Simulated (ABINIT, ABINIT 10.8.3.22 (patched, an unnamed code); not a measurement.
# CaO (Fm-3m): bands and cutoff in G0W0 with ABINIT

What does each rung of G0W0 on CaO (Fm-3m) cost, and what does it buy?

Calculated with ABINIT 10.8.3.22 (patched build); PBE and many-body steps on it, plane waves.

This is a report of a sequence of runs, with most program output left out.

## 1. The starting structure

Symmetry: Fm-3m, No. 225, cubic system. The conventional cell has a = 4.807 Å, b = 4.807 Å, c = 4.807 Å, α = 90.00°, β = 90.00°, γ = 90.00°. Nearest to Ca lie 6 O at 2.40 Å. Nearest to O lie 6 Ca at 2.40 Å. Farther neighbours and most contacts between anions are not listed.

The cell and positions are those that the Materials Project relaxed with its own functionals (PBE, PBE+U or r2SCAN), kept fixed.

## 2. Empty states on the mesh, 4×4×4 mesh, 98 bands

This step: ABINIT 10.8.3.22 (patched build); DFT, PBE, plane waves, norm-conserving pseudopotentials.

The sums over transitions need many empty states on a uniform mesh; this step solves for them.

run.abi

```
acell 3*1.0 Angstrom
rprim 
  -0.000000000000 2.403555696000 2.403555696000
  2.403555696000 -0.000000000000 2.403555696000
  2.403555696000 2.403555696000 -0.000000000000
ntypat 2
znucl 20 8
natom 2
typat 1 2
xred 
  0.000000000000 0.000000000000 0.000000000000
  0.500000000000 0.500000000000 0.500000000000
pp_dirpath "pseudos"
pseudos "Ca.upf, O.upf"
ecut 36
ngkpt 4 4 4
nshiftk 1
shiftk 0 0 0
kptopt 1
chksymbreak 0
iscf -2
irdden 1
istwfk *1
nband 98
nbdbuf 8
tolwfr 1e-09
nstep 60
prtvol 0
indata_prefix "in"
outdata_prefix "out"
tmpdata_prefix "tmp"
```

Run with:

```
abinit run.abi > log
```

It took 37 s on 1 MPI rank of Arm Neoverse V1, shared host; peak memory 0.08 GiB.

This step gave:

- gap: 3.662 eV
- k of the valence top: 0, 0, 0
- k of the conduction bottom: 0.5, 0.5, 0
- least direct gap: 4.035 eV
- k points computed: 8
- lowest point of the top converged band, above the valence top: 104.9960 eV

On this mesh the gap is 3.662 eV.

The density comes from a self-consistent run that is not shown.

## 3. Screening, 4×4×4 mesh, 18 bands, screening to 76.2 eV

The RPA dielectric matrix is built and inverted for each q.

This step: RPA screening on PBE, plane waves, norm-conserving pseudopotentials.

Changes to run.abi since step 2:

```diff
@@ -20,10 +20,11 @@
 chksymbreak 0
-iscf -2
-irdden 1
 istwfk *1
-nband 98
-nbdbuf 8
-tolwfr 1e-09
-nstep 60
-prtvol 0
+occopt 1
+irdwfk 1
+optdriver 3
+nband 18
+ecuteps 2.8
+inclvkb 2
+awtr 1
+symchi 1
 indata_prefix "in"
```

Run with:

```
abinit run.abi > log
```

Run time: 4.7 s. Hardware: 1 MPI rank; peak memory 0.12 GiB.

Numbers from this step:

| Item | Value |
| --- | --- |
| ε∞ with local fields, on this mesh, along the program's q direction | 3.645 |
| the same without local fields | 3.930 |
| plasma frequency | 28.19 eV |
| plane waves in the screening matrix | 51 |

Local fields lower ε∞ by 7 %. On a Γ-centred mesh this coarse the value itself is usually too large, while a short band sum pulls it down.

## 4. 18 bands, 76.2 eV

The self-energy is evaluated for the states that the input lists, and the levels follow from it, in one-shot runs by the linearised quasiparticle equation.

This step: G0W0 on PBE, plane waves, norm-conserving pseudopotentials.

Changes to run.abi since step 3:

```diff
@@ -23,8 +23,17 @@
 irdwfk 1
-optdriver 3
+optdriver 4
 nband 18
+gwcalctyp 0
+ecutsigx 36
+symsigma 1
+nkptgw 2
+kptgw 
+  0.0000000000 0.0000000000 0.0000000000
+  0.5000000000 0.5000000000 0.0000000000
+bdgw 
+  6 12
+  7 10
 ecuteps 2.8
-inclvkb 2
-awtr 1
-symchi 1
+irdscr 1
+ppmodel 1
 indata_prefix "in"
```

Run with:

```
abinit run.abi > log
```

It took 3.1 s on 1 MPI rank; peak memory 0.14 GiB.

Numbers from this step:

- G0W0 gap on the points computed: 5.971 eV
- starting gap on the mesh: 3.662 eV
- k of the valence top: 0, 0, 0
- k of the conduction bottom: 0.5, 0.5, 0
- Z at the valence top: 0.79
- Z at the conduction bottom: 0.854
- least direct G0W0 gap on the computed points: 6.251 eV

The gap on the mesh goes from 3.66 eV to 5.97 eV, a correction of +2.31 eV.

## 5. Screening, 4×4×4 mesh, 41 bands, screening to 141.5 eV

This step: RPA screening on PBE, plane waves, norm-conserving pseudopotentials.

Changes to run.abi since step 4:

```diff
@@ -23,17 +23,8 @@
 irdwfk 1
-optdriver 4
-nband 18
-gwcalctyp 0
-ecutsigx 36
-symsigma 1
-nkptgw 2
-kptgw 
-  0.0000000000 0.0000000000 0.0000000000
-  0.5000000000 0.5000000000 0.0000000000
-bdgw 
-  6 12
-  7 10
-ecuteps 2.8
-irdscr 1
-ppmodel 1
+optdriver 3
+nband 41
+ecuteps 5.2
+inclvkb 2
+awtr 1
+symchi 1
 indata_prefix "in"
```

Run with:

```
abinit run.abi > log
```

The job ended after 12 s (1 MPI rank; peak memory 0.14 GiB).

Numbers from this step:

```
ε∞ with local fields, on this mesh, along the program's q direction : 3.677
the same without local fields                                       : 4.028
plasma frequency                                                    : 28.19 eV
plane waves in the screening matrix                                 : 113
```

## 6. 41 bands, 141.5 eV

This step: G0W0 on PBE, plane waves, norm-conserving pseudopotentials.

Changes to run.abi since step 5:

```diff
@@ -23,8 +23,17 @@
 irdwfk 1
-optdriver 3
+optdriver 4
 nband 41
+gwcalctyp 0
+ecutsigx 36
+symsigma 1
+nkptgw 2
+kptgw 
+  0.0000000000 0.0000000000 0.0000000000
+  0.5000000000 0.5000000000 0.0000000000
+bdgw 
+  6 12
+  7 10
 ecuteps 5.2
-inclvkb 2
-awtr 1
-symchi 1
+irdscr 1
+ppmodel 1
 indata_prefix "in"
```

Run with:

```
abinit run.abi > log
```

It took 5.8 s on 1 MPI rank; peak memory 0.15 GiB.

This step gave:

```
G0W0 gap on the points computed              : 5.718 eV
starting gap on the mesh                     : 3.662 eV
k of the valence top                         : 0, 0, 0
k of the conduction bottom                   : 0.5, 0.5, 0
Z at the valence top                         : 0.789
Z at the conduction bottom                   : 0.852
least direct G0W0 gap on the computed points : 6.046 eV
```

Against G0W0 in ABINIT (4×4×4 mesh, 18 bands, screening to 76.2 eV, Godby-Needs plasmon pole), the gap moves by −0.253 eV.

## 7. Screening, 4×4×4 mesh, 90 bands, screening to 217.7 eV

This step: RPA screening on PBE, plane waves, norm-conserving pseudopotentials.

Changes to run.abi since step 6:

```diff
@@ -23,17 +23,8 @@
 irdwfk 1
-optdriver 4
-nband 41
-gwcalctyp 0
-ecutsigx 36
-symsigma 1
-nkptgw 2
-kptgw 
-  0.0000000000 0.0000000000 0.0000000000
-  0.5000000000 0.5000000000 0.0000000000
-bdgw 
-  6 12
-  7 10
-ecuteps 5.2
-irdscr 1
-ppmodel 1
+optdriver 3
+nband 90
+ecuteps 8
+inclvkb 2
+awtr 1
+symchi 1
 indata_prefix "in"
```

Run with:

```
abinit run.abi > log
```

It took 37 s on 1 MPI rank; peak memory 0.26 GiB.

Numbers from this step:

```yaml
eps_infinity_with_local_fields_on_this_mesh_along_the_program_s_q_direction: 3.681
the_same_without_local_fields: 4.04
plasma_frequency: 28.19 eV
plane_waves_in_the_screening_matrix: 181
```

## 8. 90 bands, 217.7 eV

This step: G0W0 on PBE, plane waves, norm-conserving pseudopotentials.

Changes to run.abi since step 7:

```diff
@@ -23,8 +23,17 @@
 irdwfk 1
-optdriver 3
+optdriver 4
 nband 90
+gwcalctyp 0
+ecutsigx 36
+symsigma 1
+nkptgw 2
+kptgw 
+  0.0000000000 0.0000000000 0.0000000000
+  0.5000000000 0.5000000000 0.0000000000
+bdgw 
+  6 12
+  7 10
 ecuteps 8
-inclvkb 2
-awtr 1
-symchi 1
+irdscr 1
+ppmodel 1
 indata_prefix "in"
```

Run with:

```
abinit run.abi > log
```

It took 19 s on 1 MPI rank; peak memory 0.28 GiB.

Numbers from this step:

* G0W0 gap on the points computed: 5.739 eV
* starting gap on the mesh: 3.662 eV
* k of the valence top: 0, 0, 0
* k of the conduction bottom: 0.5, 0.5, 0
* least direct G0W0 gap on the computed points: 6.165 eV

Against G0W0 in ABINIT (4×4×4 mesh, 41 bands, screening to 141.5 eV, Godby-Needs plasmon pole), the gap moves by +0.021 eV.

## 9. Side by side

Times are wall times on 1 MPI rank of Arm Neoverse V1, shared host, good to a factor of about two. A run's time includes the screening step that it read.

```csv
run,mesh,bands,screening cutoff (eV),DFT gap (eV),gap on the mesh (eV),direct (eV),ε∞ used,time
"18 bands, 76.2 eV",4×4×4,18,76.2,3.662,5.971,6.251,3.65,7.7 s
"41 bands, 141.5 eV",4×4×4,41,141.5,3.662,5.718,6.046,3.68,18 s
"90 bands, 217.7 eV",4×4×4,90,217.7,3.662,5.739,6.165,3.68,55 s
```

## 10. Results

```
18 bands, 76.2 eV  : 5.971 eV
41 bands, 141.5 eV : 5.718 eV
90 bands, 217.7 eV : 5.739 eV
known limits       : not at the basis limit; coarse k mesh
```

In words: From the first rung to the last the gap moves by −0.23 eV for 7.2 times the time. The gap turns back along the series, so no limit is drawn from it. In the G0W0 runs levels were corrected at 2 k points alone, so a gap called «on the mesh» is the least over those, and an edge elsewhere would be missed. The 4×4×4 mesh is coarse for this cell, which bears on the long-range parts of exchange and screening.

[Paths, hosts, dates, memory and timing lines, banners, echoed tables and standing remarks are left out of the program output.]

[Logs are printed without paths, hosts, clocks, repeated set-up lines and the standing remarks that a program may print on its own settings, such as how far it seeks lower states.]

[Runs of the session that timed out or met a known fault of the program may be left out.]

[Hosts, paths, dates, database ids (printed as entryN), source tags and the programs' standing remarks are cut or masked in the printed files.]

[G0W0 gaps are taken among the corrected bands and points alone; a level outside them can change the order at an edge.]

[Where the unnamed code stands beside ABINIT at settings called matched, ABINIT's density can come from a denser mesh and the files from another edition; pairs whose starting gaps differed by over 0.03 eV were left out, so agreement reads better than it is.]
